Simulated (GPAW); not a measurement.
# Local fields in the dielectric function of NbInO4 (P2/c)

Wanted: the dielectric function of NbInO4 (P2/c), with cost.

Main program and level: GPAW 26.7.0; LDA and many-body steps on it, plane waves.

Report form: the programs' logs are mostly left out.

## Step 1: The structure

It takes space group P2/c (No. 13, monoclinic). The conventional cell has a = 4.835 Å, b = 5.771 Å, c = 5.144 Å, α = 90.00°, β = 91.13°, γ = 90.00°. Nb has 6 O at 1.88 to 2.15 Å nearest. In has 6 O at 2.10 to 2.23 Å nearest. O has 1 Nb at 1.88 Å and 2 In at 2.15 to 2.23 Å nearest. O has 2 Nb at 1.98 to 2.15 Å and 1 In at 2.10 Å nearest. Farther neighbours and most contacts between anions are not listed.

Structure file:

```xyz
12
Lattice="4.8355 0.0000 0.0000 0.0000 5.7709 0.0000 -0.1014 0.0000 5.1430" Properties=species:S:1:pos:R:3 pbc="T T T"
Nb   -0.0254    1.0266    1.2857
Nb   -0.0761    4.7443    3.8572
In    2.3924    3.9386    1.2857
In    2.3417    1.8323    3.8572
O     1.1658    3.5664    4.6338
O     3.5175    3.5664    3.0807
O     3.5682    2.2045    0.5092
O     1.2166    2.2045    2.0623
O     1.0049    5.1823    2.2526
O     3.7799    5.1823    0.3189
O     3.7292    0.5886    2.8904
O     0.9541    0.5886    4.8241
```

The cell and positions come from the Crystallography Open Database and are kept as given unless a step says otherwise.

## Step 2: Empty states on the mesh, 6×4×6 mesh, 190 bands

This step: GPAW 26.7.0; DFT, LDA, plane waves, PAW.

The sums over transitions need many empty states on a uniform mesh; this step solves for them.

Input file run.py:

```python
import json
import numpy as np
from gpaw.mpi import world
from gpaw import GPAW

calc = GPAW('gs.gpw').fixed_density(kpts={'size': (6, 4, 6), 'gamma': True},
    nbands=221,
    convergence={'bands': 190},
    txt='nscf.txt')
calc.write('full.gpw', mode='all')
res = {}
kpts = calc.get_ibz_k_points()
res['kpts'] = kpts
res['eigenvalues'] = [calc.get_eigenvalues(kpt=k) for k in range(len(kpts))]
res['n_electrons'] = calc.get_number_of_electrons()

if world.rank == 0:
    with open('result.json', 'w') as f:
        json.dump(res, f, default=lambda x: x.tolist())
```

On the command line:

```
$ mpirun -n 4 gpaw python run.py
```

The job ended after 5.9 min (4 MPI ranks of AMD EPYC 9R14 (Zen 4), shared host; peak memory 2.7 GiB).

This step gave:

```
gap                                                           : 3.208 eV
k of the valence top                                          : 0.3333, 0, -0.3333
k of the conduction bottom                                    : 0.1667, 0, 0.5
least direct gap                                              : 3.351 eV
k points computed                                             : 76
lowest point of the top converged band, above the valence top : 50.4948 eV
```

On this mesh the gap is 3.208 eV.

## Step 3: RPA response

The response function is computed on a frequency grid, with local fields up to the given cutoff.

This step: linear response, RPA, on LDA, plane waves, PAW.

Input file run.py:

```python
import json
import numpy as np
from gpaw.mpi import world
from gpaw.response.df import DielectricFunction

df = DielectricFunction('full.gpw',
    ecut=50,
    nbands=190,
    eta=0.2,
    frequencies={'type': 'nonlinear', 'domega0': 0.05, 'omega2': 10.0},
    intraband=False,
    txt='df.txt')
res = {'optical': {}, 'eels': []}
for d in 'xyz':
    y0, y = df.get_dielectric_function(direction=d, xc='RPA', filename=None)
    res['optical'][d] = [y0.real, y0.imag, y.real, y.imag]
res['w'] = df.get_frequencies()
for q_c in [[0.1666666667, 0, 0], [0.5, 0, 0], [0.8333333333, 0, 0], [1.1666666667, 0, 0]]:
    res['eels'].append(df.get_eels_spectrum(q_c=q_c, xc='RPA', filename=None))

if world.rank == 0:
    with open('result.json', 'w') as f:
        json.dump(res, f, default=lambda x: x.tolist())
```

On the command line:

```
$ mpirun -n 4 gpaw python run.py
```

Run time: 5.1 min. Hardware: 4 MPI ranks; peak memory 2.8 GiB.

Numbers from this step:

- ε at zero frequency: 4.988
- the same without local fields: 5.410

The static value is 4.99.

The ε₂ has structure finer than the step of the table below, so its rows give means over 2 eV, whole bins alone (the curve runs from 0 to 39.8 eV). Peaks (eV: height): xx, no local fields 4.6: 8.26, 34.8: 1.46; xx, local fields 5.0: 5.48; yy, no local fields 4.6: 5.93, 9.4: 4.28, 34.8: 1.53; yy, local fields 6.0: 4.67, 8.2: 4.33; zz, no local fields 5.2: 7.22, 34.8: 1.48.

RPA, broadening 0.2 eV. Table of ε₂ by photon energy; means over each step:

| photon energy (eV) | xx, no local fields | xx, local fields | yy, no local fields | yy, local fields | zz, no local fields | zz, local fields |
| --- | --- | --- | --- | --- | --- | --- |
| 2 | 0.185 | 0.137 | 0.137 | 0.113 | 0.154 | 0.142 |
| 4 | 4.53 | 2.91 | 3.15 | 2.40 | 3.29 | 2.94 |
| 6 | 4.70 | 4.72 | 4.63 | 4.37 | 5.54 | 5.24 |
| 8 | 3.74 | 3.70 | 3.87 | 3.94 | 4.41 | 4.41 |
| 10 | 3.67 | 3.69 | 3.62 | 3.59 | 3.49 | 3.45 |
| 12 | 2.06 | 2.18 | 2.21 | 2.13 | 2.06 | 1.96 |
| 14 | 1.98 | 1.69 | 1.86 | 1.64 | 1.82 | 1.57 |
| 16 | 1.67 | 1.46 | 1.78 | 1.54 | 1.76 | 1.55 |
| 18 | 1.24 | 1.05 | 1.28 | 1.15 | 1.31 | 1.17 |
| 20 | 1.32 | 1.03 | 1.35 | 1.12 | 1.33 | 1.14 |
| 22 | 0.960 | 0.879 | 1.03 | 0.915 | 0.949 | 0.914 |
| 24 | 0.745 | 0.690 | 0.765 | 0.741 | 0.758 | 0.745 |
| 26 | 0.610 | 0.584 | 0.580 | 0.560 | 0.551 | 0.537 |
| 28 | 0.525 | 0.498 | 0.464 | 0.431 | 0.439 | 0.420 |
| 30 | 0.418 | 0.399 | 0.409 | 0.367 | 0.416 | 0.382 |
| 32 | 0.387 | 0.334 | 0.408 | 0.330 | 0.402 | 0.339 |
| 34 | 0.865 | 0.333 | 1.04 | 0.348 | 0.979 | 0.344 |
| 36 | 0.750 | 0.413 | 0.754 | 0.465 | 0.676 | 0.490 |
| 38 | 0.592 | 0.434 | 0.533 | 0.478 | 0.580 | 0.472 |

Optical limit, local fields. The loss function by energy loss; read off at these points:

| energy loss (eV) | xx | yy | zz |
| --- | --- | --- | --- |
| 0.0 | 0 | 0 | 0 |
| 1.0 | 0.00162 | 0.00154 | 0.00158 |
| 2.0 | 0.00376 | 0.00354 | 0.00363 |
| 3.0 | 0.00860 | 0.00778 | 0.00818 |
| 4.0 | 0.0446 | 0.0375 | 0.0407 |
| 5.0 | 0.101 | 0.0972 | 0.0869 |
| 6.0 | 0.151 | 0.135 | 0.132 |
| 7.0 | 0.195 | 0.183 | 0.176 |
| 8.0 | 0.199 | 0.163 | 0.183 |
| 9.0 | 0.232 | 0.219 | 0.206 |
| 10.0 | 0.230 | 0.267 | 0.298 |
| 11.0 | 0.341 | 0.372 | 0.405 |
| 12.0 | 0.447 | 0.468 | 0.515 |
| 13.0 | 0.533 | 0.552 | 0.563 |
| 14.0 | 0.563 | 0.538 | 0.567 |
| 15.0 | 0.558 | 0.506 | 0.512 |
| 16.0 | 0.636 | 0.595 | 0.586 |
| 17.0 | 0.768 | 0.750 | 0.705 |
| 17.8 | 0.837 | 0.735 | 0.762 |
| 18.0 | 0.817 | 0.726 | 0.750 |
| 19.0 | 0.728 | 0.671 | 0.718 |
| 20.0 | 0.762 | 0.733 | 0.696 |
| 21.0 | 0.795 | 0.818 | 0.824 |
| 22.0 | 0.920 | 0.899 | 0.938 |
| 23.0 | 0.925 | 0.919 | 0.963 |
| 24.0 | 1.05 | 1.06 | 1.07 |
| 24.8 | 0.929 | 1.05 | 1.14 |
| 25.0 | 0.914 | 1.05 | 1.13 |
| 26.0 | 0.906 | 1.03 | 1.09 |
| 27.0 | 0.869 | 0.962 | 0.981 |
| 28.0 | 0.827 | 0.838 | 0.818 |
| 29.0 | 0.819 | 0.721 | 0.701 |
| 30.0 | 0.697 | 0.631 | 0.650 |
| 31.0 | 0.613 | 0.546 | 0.587 |
| 32.0 | 0.536 | 0.474 | 0.505 |
| 33.0 | 0.446 | 0.429 | 0.453 |
| 34.0 | 0.411 | 0.394 | 0.411 |
| 35.0 | 0.408 | 0.398 | 0.385 |
| 36.0 | 0.386 | 0.395 | 0.450 |
| 37.0 | 0.524 | 0.558 | 0.593 |
| 38.0 | 0.469 | 0.576 | 0.552 |
| 39.0 | 0.49 | 0.523 | 0.571 |

The -Im 1/eps(q) has structure finer than the step of the table below, so its rows give means over 2 eV, whole bins alone (the curve runs from 0 to 39.8 eV). Peaks (eV: height): q = 0.217 1/A 17.8: 0.841, 23.8: 0.986, 37.0: 0.552; q = 0.650 1/A 17.6: 0.761, 24.2: 0.872; q = 1.083 1/A 17.0: 0.597, 27.4: 0.687, 37.0: 0.644.

RPA, local fields; q along the first reciprocal vector. The -Im 1/eps(q) by energy loss; means over each step:

| energy loss (eV) | q = 0.217 1/A | q = 0.650 1/A | q = 1.083 1/A | q = 1.516 1/A |
| --- | --- | --- | --- | --- |
| 2 | 0.00379 | 0.00284 | 0.00197 | 0.00142 |
| 4 | 0.0400 | 0.0263 | 0.0163 | 0.0120 |
| 6 | 0.137 | 0.0951 | 0.0569 | 0.0433 |
| 8 | 0.194 | 0.145 | 0.0902 | 0.0627 |
| 10 | 0.230 | 0.184 | 0.132 | 0.0890 |
| 12 | 0.428 | 0.343 | 0.228 | 0.139 |
| 14 | 0.554 | 0.528 | 0.410 | 0.244 |
| 16 | 0.657 | 0.626 | 0.543 | 0.368 |
| 18 | 0.792 | 0.709 | 0.551 | 0.389 |
| 20 | 0.720 | 0.597 | 0.465 | 0.363 |
| 22 | 0.846 | 0.698 | 0.542 | 0.403 |
| 24 | 0.929 | 0.824 | 0.629 | 0.470 |
| 26 | 0.847 | 0.776 | 0.626 | 0.474 |
| 28 | 0.794 | 0.790 | 0.675 | 0.492 |
| 30 | 0.688 | 0.685 | 0.640 | 0.515 |
| 32 | 0.524 | 0.547 | 0.552 | 0.514 |
| 34 | 0.429 | 0.463 | 0.490 | 0.488 |
| 36 | 0.453 | 0.492 | 0.543 | 0.573 |
| 38 | 0.524 | 0.583 | 0.623 | 0.628 |

## Step 4: ALDA response

This step: linear response, ALDA, on LDA, plane waves, PAW.

Edit run.py of step 3 so:

```diff
@@ -14,7 +14,7 @@
 for d in 'xyz':
-    y0, y = df.get_dielectric_function(direction=d, xc='RPA', filename=None)
+    y0, y = df.get_dielectric_function(direction=d, xc='ALDA', filename=None)
     res['optical'][d] = [y0.real, y0.imag, y.real, y.imag]
 res['w'] = df.get_frequencies()
-for q_c in [[0.1666666667, 0, 0], [0.5, 0, 0], [0.8333333333, 0, 0], [1.1666666667, 0, 0]]:
-    res['eels'].append(df.get_eels_spectrum(q_c=q_c, xc='RPA', filename=None))
+for q_c in [[0.8333333333, 0, 0]]:
+    res['eels'].append(df.get_eels_spectrum(q_c=q_c, xc='ALDA', filename=None))
```

On the command line:

```
$ mpirun -n 4 gpaw python run.py
```

The job ended after 2.8 min (4 MPI ranks; peak memory 2.9 GiB; 11 min of CPU time).

Numbers from this step:

| Quantity | Value |
| --- | --- |
| ε at zero frequency | 5.056 |
| the same without local fields | 5.410 |

The static value is 5.06.

## Step 5: RPA response, local-field cutoff (6×4×6 mesh, 190 bands, screening to 15 eV, broadening 0.2 eV)

This step: linear response, RPA, on LDA, plane waves, PAW.

Edit run.py of step 4 so:

```diff
@@ -6,3 +6,3 @@
 df = DielectricFunction('full.gpw',
-    ecut=50,
+    ecut=15,
     nbands=190,
@@ -14,3 +14,3 @@
 for d in 'xyz':
-    y0, y = df.get_dielectric_function(direction=d, xc='ALDA', filename=None)
+    y0, y = df.get_dielectric_function(direction=d, xc='RPA', filename=None)
     res['optical'][d] = [y0.real, y0.imag, y.real, y.imag]
@@ -18,3 +18,3 @@
 for q_c in [[0.8333333333, 0, 0]]:
-    res['eels'].append(df.get_eels_spectrum(q_c=q_c, xc='ALDA', filename=None))
+    res['eels'].append(df.get_eels_spectrum(q_c=q_c, xc='RPA', filename=None))
```

On the command line:

```
$ mpirun -n 4 gpaw python run.py
```

The job ended after 2.4 min (4 MPI ranks; peak memory 2.3 GiB).

Numbers from this step:

```yaml
eps_at_zero_frequency: 5.151
the_same_without_local_fields: 5.410
```

The static value is 5.15.

## Step 6: RPA response, fewer bands (6×4×6 mesh, 52 bands, screening to 50 eV, broadening 0.2 eV)

Edit run.py of step 5 so:

```diff
@@ -6,4 +6,4 @@
 df = DielectricFunction('full.gpw',
-    ecut=15,
-    nbands=190,
+    ecut=50,
+    nbands=52,
     eta=0.2,
@@ -17,3 +17,3 @@
 res['w'] = df.get_frequencies()
-for q_c in [[0.8333333333, 0, 0]]:
+for q_c in []:
     res['eels'].append(df.get_eels_spectrum(q_c=q_c, xc='RPA', filename=None))
```

On the command line:

```
$ mpirun -n 4 gpaw python run.py
```

It took 12 s on 4 MPI ranks; peak memory 2.2 GiB; 48 s of CPU time.

Numbers from this step:

| Quantity | Value |
| --- | --- |
| ε at zero frequency | 2.109 |
| the same without local fields | 2.167 |

## Step 7: RPA response, scissors (6×4×6 mesh, 190 bands, screening to 50 eV, broadening 0.2 eV)

Edit run.py of step 6 so:

```diff
@@ -7,3 +7,3 @@
     ecut=50,
-    nbands=52,
+    nbands=190,
     eta=0.2,
@@ -11,2 +11,3 @@
     intraband=False,
+    eshift=0.5,
     txt='df.txt')
```

On the command line:

```
$ mpirun -n 4 gpaw python run.py
```

It took 93 s on 4 MPI ranks; peak memory 2.8 GiB.

Numbers from this step:

```
ε at zero frequency           : 4.735
the same without local fields : 5.115
```

The static value is 4.74.

## Step 8: RPA response, q off the mesh (6×4×6 mesh, 190 bands, screening to 30 eV, broadening 0.2 eV)

Edit run.py of step 7 so:

```diff
@@ -6,3 +6,3 @@
 df = DielectricFunction('full.gpw',
-    ecut=50,
+    ecut=30,
     nbands=190,
@@ -11,3 +11,2 @@
     intraband=False,
-    eshift=0.5,
     txt='df.txt')
@@ -18,3 +17,3 @@
 res['w'] = df.get_frequencies()
-for q_c in []:
+for q_c in [[0.137, 0, 0]]:
     res['eels'].append(df.get_eels_spectrum(q_c=q_c, xc='RPA', filename=None))
```

On the command line:

```
$ mpirun -n 4 gpaw python run.py
```

Elapsed: 94 s, on 4 MPI ranks; peak memory 2.4 GiB.

The run stopped with an error after 94 s.

The program's words: ValueError: Requested k-point is not on the grid. Please check that your q-points of interest are commensurate with the k-point grid.

The fault put into this input: q off the mesh.

## Step 9: The runs together

Times are wall times on 4 MPI ranks of AMD EPYC 9R14 (Zen 4), shared host, good to a factor of about two.

| run | ε(0) | without local fields | time |
| --- | --- | --- | --- |
| RPA response | 4.99 | 5.41 | 5.1 min |
| ALDA response | 5.06 | 5.41 | 2.8 min |
| RPA response, local-field cutoff (6×4×6 mesh, 190 bands, screening to 15 eV, broadening 0.2 eV) | 5.15 | 5.41 | 2.4 min |
| RPA response, fewer bands (6×4×6 mesh, 52 bands, screening to 50 eV, broadening 0.2 eV) | 2.11 | 2.17 | 12 s |
| RPA response, scissors (6×4×6 mesh, 190 bands, screening to 50 eV, broadening 0.2 eV) | 4.74 | 5.12 | 93 s |

## Step 10: Outcome

| Property | Result |
| --- | --- |
| RPA response | ε(0) 4.99 |
| ALDA response | ε(0) 5.06 |
| RPA response, local-field cutoff (6×4×6 mesh, 190 bands, screening to 15 eV, broadening 0.2 eV) | ε(0) 5.15 |
| RPA response, fewer bands (6×4×6 mesh, 52 bands, screening to 50 eV, broadening 0.2 eV) | ε(0) 2.11 |
| RPA response, scissors (6×4×6 mesh, 190 bands, screening to 50 eV, broadening 0.2 eV) | ε(0) 4.74 |

In words: In the optical limit the electronic ε(0) is 4.99, against 5.41 without local fields. ALDA response: ε(0) = 5.06. RPA response, local-field cutoff (6×4×6 mesh, 190 bands, screening to 15 eV, broadening 0.2 eV): ε(0) = 5.15. RPA response, fewer bands (6×4×6 mesh, 52 bands, screening to 50 eV, broadening 0.2 eV): ε(0) = 2.11. RPA response, scissors (6×4×6 mesh, 190 bands, screening to 50 eV, broadening 0.2 eV): ε(0) = 4.74. ε(0) converges slowly with a Γ-centred mesh, and this one is not shown settled. Unless a shift is named, the levels are those of the density functional, and only a kernel with a long-range part can bind an exciton.

[Paths, hosts, dates, memory and timing lines, banners, echoed tables and standing remarks are left out of the program output.]

[Logs are printed without paths, hosts, clocks, repeated set-up lines and the standing remarks that a program may print on its own settings, such as how far it seeks lower states.]

[Runs of the session that timed out or met a known fault of the program may be left out.]

[Hosts, paths, dates, database ids (printed as entryN), source tags and the programs' standing remarks are cut or masked in the printed files.]
